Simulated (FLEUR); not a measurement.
# TbTe: cost and accuracy of the basis cutoff, part 3 of 4

Two starts of TbTe are run at each rung of the basis cutoff. Which rung is enough?

FLEUR MaX-R8.1; LDA (VWN) with U = 5.5 eV, J = 0.7 eV on Tb f; all-electron FLAPW, Dirac cores, scalar-relativistic bands.

So far, largest spin moment in the muffin-tin sphere (μB): step 2 (rung 1 (Kmax 2.16 1/bohr), start ferro +) 5.38; step 4 (rung 2 (Kmax 2.7 1/bohr), start ferro +) 5.87; step 5 (rung 2 (Kmax 2.7 1/bohr), start antiferro q=(0,1/2,1/2) +-) 5.89; step 6 (rung 3 (Kmax 3.24 1/bohr), start ferro +) 5.95; step 7 (rung 3 (Kmax 3.24 1/bohr), start antiferro q=(0,1/2,1/2) +-) 5.96.

**8. Rung 4 (Kmax 3.78 1/bohr), start ferro +**

The k list default-1 (kpts.xml, not shown) is a Γ-centred 6×6×6 mesh.

Contents of inp.xml:

```
<?xml version="1.0" encoding="UTF-8" standalone="no"?>
<fleurInput fleurInputVersion="0.39">
   <comment>
      TbTe
   </comment>
   <calculationSetup>
      <cutoffs Kmax="3.78" Gmax="11.3" GmaxXC="11.3" numbands="0"/>
      <scfLoop itmax="130" minDistance="0.0001" maxIterBroyd="25" imix="Anderson" alpha="0.05" precondParam="0.0" spinf="2.0" sdNocoIR="T"/>
      <coreElectrons ctail="T" frcor="F" kcrel="0" coretail_lmax="0"/>
      <xcFunctional name="vwn" relativisticCorrections="F"/>
      <magnetism jspins="2"/>
      <soc l_soc="F" theta="0.0" phi="0.0" spav="F"/>
      <expertModes spex="0" secvar="F"/>
      <geometryOptimization l_f="F" forcealpha="1.0" forcemix="BFGS" epsdisp="0.00001" epsforce="0.00001"/>
      <ldaU l_linMix="F" mixParam="0.05" spinf="1.0"/>
   </calculationSetup>
   <cell>
      <bzIntegration valenceElectrons="35.0" mode="hist" fermiSmearingEnergy="0.00183747">
         <kPointListSelection listName="default-1"/>
         <xi:include xmlns:xi="http://www.w3.org/2001/XInclude" href="kpts.xml"> </xi:include>
      </bzIntegration>
      <xi:include xmlns:xi="http://www.w3.org/2001/XInclude" href="sym.xml"> </xi:include>
      <bulkLattice scale="1.0">
         <bravaisMatrix>
            <row-1>    0.0000000000000000     5.7731133106529997     5.7731133106529997</row-1>
            <row-2>    5.7731133106529997     0.0000000000000000     5.7731133106529997</row-2>
            <row-3>    5.7731133106529997     5.7731133106529997     0.0000000000000000</row-3>
         </bravaisMatrix>
      </bulkLattice>
   </cell>
   <atomSpecies>
      <species name="Terbium (T6.000" element="Tb" atomicNumber="65">
         <mtSphere radius="2.8" gridPoints="925" logIncrement="0.014"/>
         <atomicCutoffs lmax="10" lnonsphr="8"/>
         <electronConfig flipSpins="F">
            <coreConfig>(1s1/2) (2s1/2) (2p1/2) (2p3/2) (3s1/2) (3p1/2) (3p3/2) (4s1/2) (3d3/2) (3d5/2) (4p1/2) (4p3/2) (4d3/2) (4d5/2)</coreConfig>
            <valenceConfig>(5s1/2) (5p1/2) (5p3/2) (6s1/2) (4f5/2) (4f7/2)</valenceConfig>
            <stateOccupation state="(4f5/2)" spinUp="3.0" spinDown="0.8571428571429"/>
            <stateOccupation state="(4f7/2)" spinUp="4.0" spinDown="1.1428571428571"/>
         </electronConfig>
         <energyParameters s="6" p="6" d="5" f="4"/>
         <ldaU l="3" U="5.5" J="0.7" l_amf="F"/>
         <lo type="SCLO" l="0" n="5" eDeriv="0"/>
         <lo type="SCLO" l="1" n="5" eDeriv="0"/>
      </species>
      <species name="Tellurium (Te)" element="Te" atomicNumber="52">
         <mtSphere radius="2.8" gridPoints="925" logIncrement="0.014"/>
         <atomicCutoffs lmax="10" lnonsphr="8"/>
         <electronConfig flipSpins="F">
            <coreConfig>(1s1/2) (2s1/2) (2p1/2) (2p3/2) (3s1/2) (3p1/2) (3p3/2) (4s1/2) (3d3/2) (3d5/2) (4p1/2) (4p3/2)</coreConfig>
            <valenceConfig>(5s1/2) (4d3/2) (4d5/2) (5p1/2) (5p3/2)</valenceConfig>
            <stateOccupation state="(5p1/2)" spinUp="0.666667" spinDown="0.666667"/>
            <stateOccupation state="(5p3/2)" spinUp="1.333333" spinDown="1.333333"/>
         </electronConfig>
         <energyParameters s="5" p="5" d="5" f="4"/>
         <lo type="SCLO" l="2" n="4" eDeriv="0"/>
      </species>
   </atomSpecies>
   <atomGroups>
      <atomGroup species="Terbium (T6.000">
         <relPos label="                   1">.0000000000 .0000000000 .0000000000</relPos>
         <force calculate="T" relaxXYZ="TTT"/>
      </atomGroup>
      <atomGroup species="Tellurium (Te)">
         <relPos label="                   2">1.000/2.000 1.000/2.000 1.000/2.000</relPos>
         <force calculate="T" relaxXYZ="TTT"/>
      </atomGroup>
   </atomGroups>
   <output dos="F" band="F" slice="F">
      <bandDOS minEnergy="-.5*Htr" maxEnergy="0.5*Htr" sigma="0.015" storeEVData="T"/>
      <plotting iplot="0" polar="F">
         <plot TwoD="T" vec1="  1.0  0.0  0.0" vec2="  0.0  1.0  0.0" vec3="  0.0  0.0  1.0" zero="  0.0  0.0  0.0" file="plot"/>
      </plotting>
      <moessbauerParams electricFieldGradient="F" isomerShift="F" coreHyperfine="F" valenceHyperfine="F"/>
   </output>
</fleurInput>
```

Contents of crystal.txt:

```
TbTe
&input film=F cartesian=F /
0.00000000000  3.05500000000  3.05500000000
3.05500000000  0.00000000000  3.05500000000
3.05500000000  3.05500000000  0.00000000000
1.8897261246
1.0 1.0 1.0

2
65 0.00000000000  0.00000000000  0.00000000000 : 6.000
52 0.50000000000  0.50000000000  0.50000000000

&kpt div1=6 div2=6 div3=6 gamma=T /
```

On the command line:

```console
> OMP_NUM_THREADS=1 inpgen -f crystal.txt > inpgen.log  # inp.xml is then edited as shown
> OMP_NUM_THREADS=1 mpirun -n 4 fleur_MPI > fleur.log
```

Output:

```text
[banner, memory and clock lines left out]
Welcome to FLEUR        (www.flapw.de)
      MaX-Release 8.1          (www.max-centre.eu)

 ========== k-point set info ==========
 Selected k-point list: default-1
 k-point list type: mesh
 6 x 6 x 6
 Number of k points: 16

 [... set-up left out ...]
 Iteration:     1   Distance:      34.09182201 me/bohr^3
 Iteration:     2   Distance:      30.58147595 me/bohr^3
 Iteration:     3   Distance:      30.12351970 me/bohr^3
 Iteration:     4   Distance:      24.09568253 me/bohr^3
 Iteration:     5   Distance:      21.87665860 me/bohr^3
[...]
[... left out ...]
            <freeEnergy value="-18502.8086386039"/>
            <extrapolationTo0K value="-18502.8083601740"/>
         </totalEnergy>
         [... left out ...]
         <ldaUDensityMatrixConvergence>
            <distance spin="1" distance="0.000000"/>
            <distance spin="2" distance="0.000003"/>
         </ldaUDensityMatrixConvergence>
         <densityConvergence units="me/bohr^3">
            <chargeDensity spin="1" distance="0.0000103329"/>
            <chargeDensity spin="2" distance="0.0000426322"/>
            <overallChargeDensity distance="0.0000419132"/>
            <spinDensity distance="0.0000457365"/>
         </densityConvergence>
      </iteration>
```

Run time: 16 s. Hardware: 4 MPI ranks of Intel Xeon Platinum 8488C (Sapphire Rapids), shared host; peak memory 0.27 GiB.

This step gave:

```
free energy                                                       : -503487.0725 eV
program's band gap on this mesh (in a metal only a level spacing) : 0.04032 eV
magnetization                                                     : 5.992 μB
final state                                                       : ferromagnetic
largest moment                                                    : 5.965 μB
```

The largest moment moves by +0.02 μB from rung 3, at 1.4 times its CPU time.

**9. Rung 4 (Kmax 3.78 1/bohr), start antiferro q=(0,1/2,1/2) +-**

The k list default-1 (kpts.xml, not shown) is a Γ-centred 6×3×6 mesh.

Edit inp.xml of step 8 so:

```diff
@@ -17,3 +17,3 @@
    <cell>
-      <bzIntegration valenceElectrons="35.0" mode="hist" fermiSmearingEnergy="0.00183747">
+      <bzIntegration valenceElectrons="70.0" mode="hist" fermiSmearingEnergy="0.00183747">
          <kPointListSelection listName="default-1"/>
@@ -25,4 +25,4 @@
             <row-1>    0.0000000000000000     5.7731133106529997     5.7731133106529997</row-1>
-            <row-2>    5.7731133106529997     0.0000000000000000     5.7731133106529997</row-2>
-            <row-3>    5.7731133106529997     5.7731133106529997     0.0000000000000000</row-3>
+            <row-2>   11.5462266213059994     0.0000000000000000    11.5462266213059994</row-2>
+            <row-3>   11.5462266213059994     5.7731133106529997     5.7731133106529997</row-3>
          </bravaisMatrix>
@@ -39,2 +39,16 @@
             <stateOccupation state="(4f7/2)" spinUp="4.0" spinDown="1.1428571428571"/>
+         </electronConfig>
+         <energyParameters s="6" p="6" d="5" f="4"/>
+         <ldaU l="3" U="5.5" J="0.7" l_amf="F"/>
+         <lo type="SCLO" l="0" n="5" eDeriv="0"/>
+         <lo type="SCLO" l="1" n="5" eDeriv="0"/>
+      </species>
+      <species name="Terbium (T-6.000" element="Tb" atomicNumber="65">
+         <mtSphere radius="2.8" gridPoints="925" logIncrement="0.014"/>
+         <atomicCutoffs lmax="10" lnonsphr="8"/>
+         <electronConfig flipSpins="F">
+            <coreConfig>(1s1/2) (2s1/2) (2p1/2) (2p3/2) (3s1/2) (3p1/2) (3p3/2) (4s1/2) (3d3/2) (3d5/2) (4p1/2) (4p3/2) (4d3/2) (4d5/2)</coreConfig>
+            <valenceConfig>(5s1/2) (5p1/2) (5p3/2) (6s1/2) (4f5/2) (4f7/2)</valenceConfig>
+            <stateOccupation state="(4f5/2)" spinUp="0.8571428571429" spinDown="3.0"/>
+            <stateOccupation state="(4f7/2)" spinUp="1.1428571428571" spinDown="4.0"/>
          </electronConfig>
@@ -63,4 +77,12 @@
       </atomGroup>
+      <atomGroup species="Terbium (T-6.000">
+         <relPos label="                   2">.0000000000 1.000/2.000 .0000000000</relPos>
+         <force calculate="T" relaxXYZ="TTT"/>
+      </atomGroup>
       <atomGroup species="Tellurium (Te)">
-         <relPos label="                   2">1.000/2.000 1.000/2.000 1.000/2.000</relPos>
+         <relPos label="                   3">1.000/2.000 .0000000000 1.000/2.000</relPos>
+         <force calculate="T" relaxXYZ="TTT"/>
+      </atomGroup>
+      <atomGroup species="Tellurium (Te)">
+         <relPos label="                   4">1.000/2.000 1.000/2.000 1.000/2.000</relPos>
          <force calculate="T" relaxXYZ="TTT"/>
```

Contents of crystal.txt:

```
TbTe
&input film=F cartesian=F /
0.00000000000  3.05500000000  3.05500000000
6.11000000000  0.00000000000  6.11000000000
6.11000000000  3.05500000000  3.05500000000
1.8897261246
1.0 1.0 1.0

4
65 0.00000000000  0.00000000000  0.00000000000 : 6.000
65 0.00000000000  0.50000000000  0.00000000000 : -6.000
52 0.50000000000  0.00000000000  0.50000000000
52 0.50000000000  0.50000000000  0.50000000000

&kpt div1=6 div2=3 div3=6 gamma=T /
```

Output:

```text
[banner, memory and clock lines left out]
Welcome to FLEUR        (www.flapw.de)
      MaX-Release 8.1          (www.max-centre.eu)

 ========== k-point set info ==========
 Selected k-point list: default-1
 k-point list type: mesh
 0 x 0 x 0
 Number of k points: 36

 [... set-up left out ...]
 Iteration:     1   Distance:      34.09275242 me/bohr^3
 Iteration:     2   Distance:      30.59598170 me/bohr^3
 Iteration:     3   Distance:      30.13080018 me/bohr^3
 Iteration:     4   Distance:      23.84573409 me/bohr^3
 Iteration:     5   Distance:      21.74364745 me/bohr^3
[...]
[... left out ...]
            <freeEnergy value="-37005.6178535422"/>
            <extrapolationTo0K value="-37005.6173936917"/>
         </totalEnergy>
         [... left out ...]
         <ldaUDensityMatrixConvergence>
            <distance spin="1" distance="0.000005"/>
            <distance spin="2" distance="0.000005"/>
         </ldaUDensityMatrixConvergence>
         <densityConvergence units="me/bohr^3">
            <chargeDensity spin="1" distance="0.0000517376"/>
            <chargeDensity spin="2" distance="0.0000650577"/>
            <overallChargeDensity distance="0.0000887709"/>
            <spinDensity distance="0.0000770603"/>
         </densityConvergence>
      </iteration>
```

Wall time 3.4 min (4 MPI ranks); peak memory 0.64 GiB; 13 min of CPU time.

Read from the output:

| Item | Value |
| --- | --- |
| free energy | -1006974.1607 eV |
| program's band gap on this mesh (in a metal only a level spacing) | 0 eV |
| magnetization | 0 μB |
| final state | antiferromagnetic |
| largest moment | 5.972 μB |

This start lies -7.8 meV a seeded atom from the first, a change of +0.2 meV since rung 3; its largest moment is 5.97 μB.

**10. Rung 5 (Kmax 4.32 1/bohr), start ferro +**

The k list default-1 (kpts.xml, not shown) is a Γ-centred 6×6×6 mesh.

Edit inp.xml of step 9 so:

```diff
@@ -6,3 +6,3 @@
    <calculationSetup>
-      <cutoffs Kmax="3.78" Gmax="11.3" GmaxXC="11.3" numbands="0"/>
+      <cutoffs Kmax="4.32" Gmax="13.0" GmaxXC="13.0" numbands="0"/>
       <scfLoop itmax="130" minDistance="0.0001" maxIterBroyd="25" imix="Anderson" alpha="0.05" precondParam="0.0" spinf="2.0" sdNocoIR="T"/>
@@ -17,3 +17,3 @@
    <cell>
-      <bzIntegration valenceElectrons="70.0" mode="hist" fermiSmearingEnergy="0.00183747">
+      <bzIntegration valenceElectrons="35.0" mode="hist" fermiSmearingEnergy="0.00183747">
          <kPointListSelection listName="default-1"/>
@@ -25,4 +25,4 @@
             <row-1>    0.0000000000000000     5.7731133106529997     5.7731133106529997</row-1>
-            <row-2>   11.5462266213059994     0.0000000000000000    11.5462266213059994</row-2>
-            <row-3>   11.5462266213059994     5.7731133106529997     5.7731133106529997</row-3>
+            <row-2>    5.7731133106529997     0.0000000000000000     5.7731133106529997</row-2>
+            <row-3>    5.7731133106529997     5.7731133106529997     0.0000000000000000</row-3>
          </bravaisMatrix>
@@ -39,16 +39,2 @@
             <stateOccupation state="(4f7/2)" spinUp="4.0" spinDown="1.1428571428571"/>
-         </electronConfig>
-         <energyParameters s="6" p="6" d="5" f="4"/>
-         <ldaU l="3" U="5.5" J="0.7" l_amf="F"/>
-         <lo type="SCLO" l="0" n="5" eDeriv="0"/>
-         <lo type="SCLO" l="1" n="5" eDeriv="0"/>
-      </species>
-      <species name="Terbium (T-6.000" element="Tb" atomicNumber="65">
-         <mtSphere radius="2.8" gridPoints="925" logIncrement="0.014"/>
-         <atomicCutoffs lmax="10" lnonsphr="8"/>
-         <electronConfig flipSpins="F">
-            <coreConfig>(1s1/2) (2s1/2) (2p1/2) (2p3/2) (3s1/2) (3p1/2) (3p3/2) (4s1/2) (3d3/2) (3d5/2) (4p1/2) (4p3/2) (4d3/2) (4d5/2)</coreConfig>
-            <valenceConfig>(5s1/2) (5p1/2) (5p3/2) (6s1/2) (4f5/2) (4f7/2)</valenceConfig>
-            <stateOccupation state="(4f5/2)" spinUp="0.8571428571429" spinDown="3.0"/>
-            <stateOccupation state="(4f7/2)" spinUp="1.1428571428571" spinDown="4.0"/>
          </electronConfig>
@@ -77,12 +63,4 @@
       </atomGroup>
-      <atomGroup species="Terbium (T-6.000">
-         <relPos label="                   2">.0000000000 1.000/2.000 .0000000000</relPos>
-         <force calculate="T" relaxXYZ="TTT"/>
-      </atomGroup>
       <atomGroup species="Tellurium (Te)">
-         <relPos label="                   3">1.000/2.000 .0000000000 1.000/2.000</relPos>
-         <force calculate="T" relaxXYZ="TTT"/>
-      </atomGroup>
-      <atomGroup species="Tellurium (Te)">
-         <relPos label="                   4">1.000/2.000 1.000/2.000 1.000/2.000</relPos>
+         <relPos label="                   2">1.000/2.000 1.000/2.000 1.000/2.000</relPos>
          <force calculate="T" relaxXYZ="TTT"/>
```

Contents of crystal.txt:

```
TbTe
&input film=F cartesian=F /
0.00000000000  3.05500000000  3.05500000000
3.05500000000  0.00000000000  3.05500000000
3.05500000000  3.05500000000  0.00000000000
1.8897261246
1.0 1.0 1.0

2
65 0.00000000000  0.00000000000  0.00000000000 : 6.000
52 0.50000000000  0.50000000000  0.50000000000

&kpt div1=6 div2=6 div3=6 gamma=T /
```

Output:

```text
[banner, memory and clock lines left out]
Welcome to FLEUR        (www.flapw.de)
      MaX-Release 8.1          (www.max-centre.eu)

 ========== k-point set info ==========
 Selected k-point list: default-1
 k-point list type: mesh
 6 x 6 x 6
 Number of k points: 16

 [... set-up left out ...]
 Iteration:     1   Distance:      33.99224021 me/bohr^3
 Iteration:     2   Distance:      30.62909572 me/bohr^3
 Iteration:     3   Distance:      30.16381224 me/bohr^3
 Iteration:     4   Distance:      24.15520577 me/bohr^3
 Iteration:     5   Distance:      21.84914850 me/bohr^3
[...]
[... left out ...]
            <freeEnergy value="-18502.8090688932"/>
            <extrapolationTo0K value="-18502.8087965472"/>
         </totalEnergy>
         [... left out ...]
         <ldaUDensityMatrixConvergence>
            <distance spin="1" distance="0.000000"/>
            <distance spin="2" distance="0.000000"/>
         </ldaUDensityMatrixConvergence>
         <densityConvergence units="me/bohr^3">
            <chargeDensity spin="1" distance="0.0000111967"/>
            <chargeDensity spin="2" distance="0.0000122058"/>
            <overallChargeDensity distance="0.0000137420"/>
            <spinDensity distance="0.0000189698"/>
         </densityConvergence>
      </iteration>
```

It took 30 s on 4 MPI ranks; peak memory 0.3 GiB.

Numbers from this step:

* free energy: -503487.0842 eV
* program's band gap on this mesh (in a metal only a level spacing): 0.03645 eV
* magnetization: 5.996 μB
* final state: ferromagnetic
* largest moment: 5.969 μB

The largest moment is that of rung 4, at 1.9 times its CPU time.

(Continued in part 4 of 4.)

[Logs and program files are shortened in this print: banners, set-up blocks, solver, clock and traceback lines can be left out without a mark of their own.]

[Logs are printed without paths, hosts, clocks, repeated set-up lines and the standing remarks that a program may print on its own settings, such as how far it seeks lower states.]

[Hosts, paths, dates, database ids (printed as entryN), source tags and the programs' standing remarks are cut or masked in the printed files.]

[Where a cell is said to come from a database of computed structures, the database is the Materials Project.]
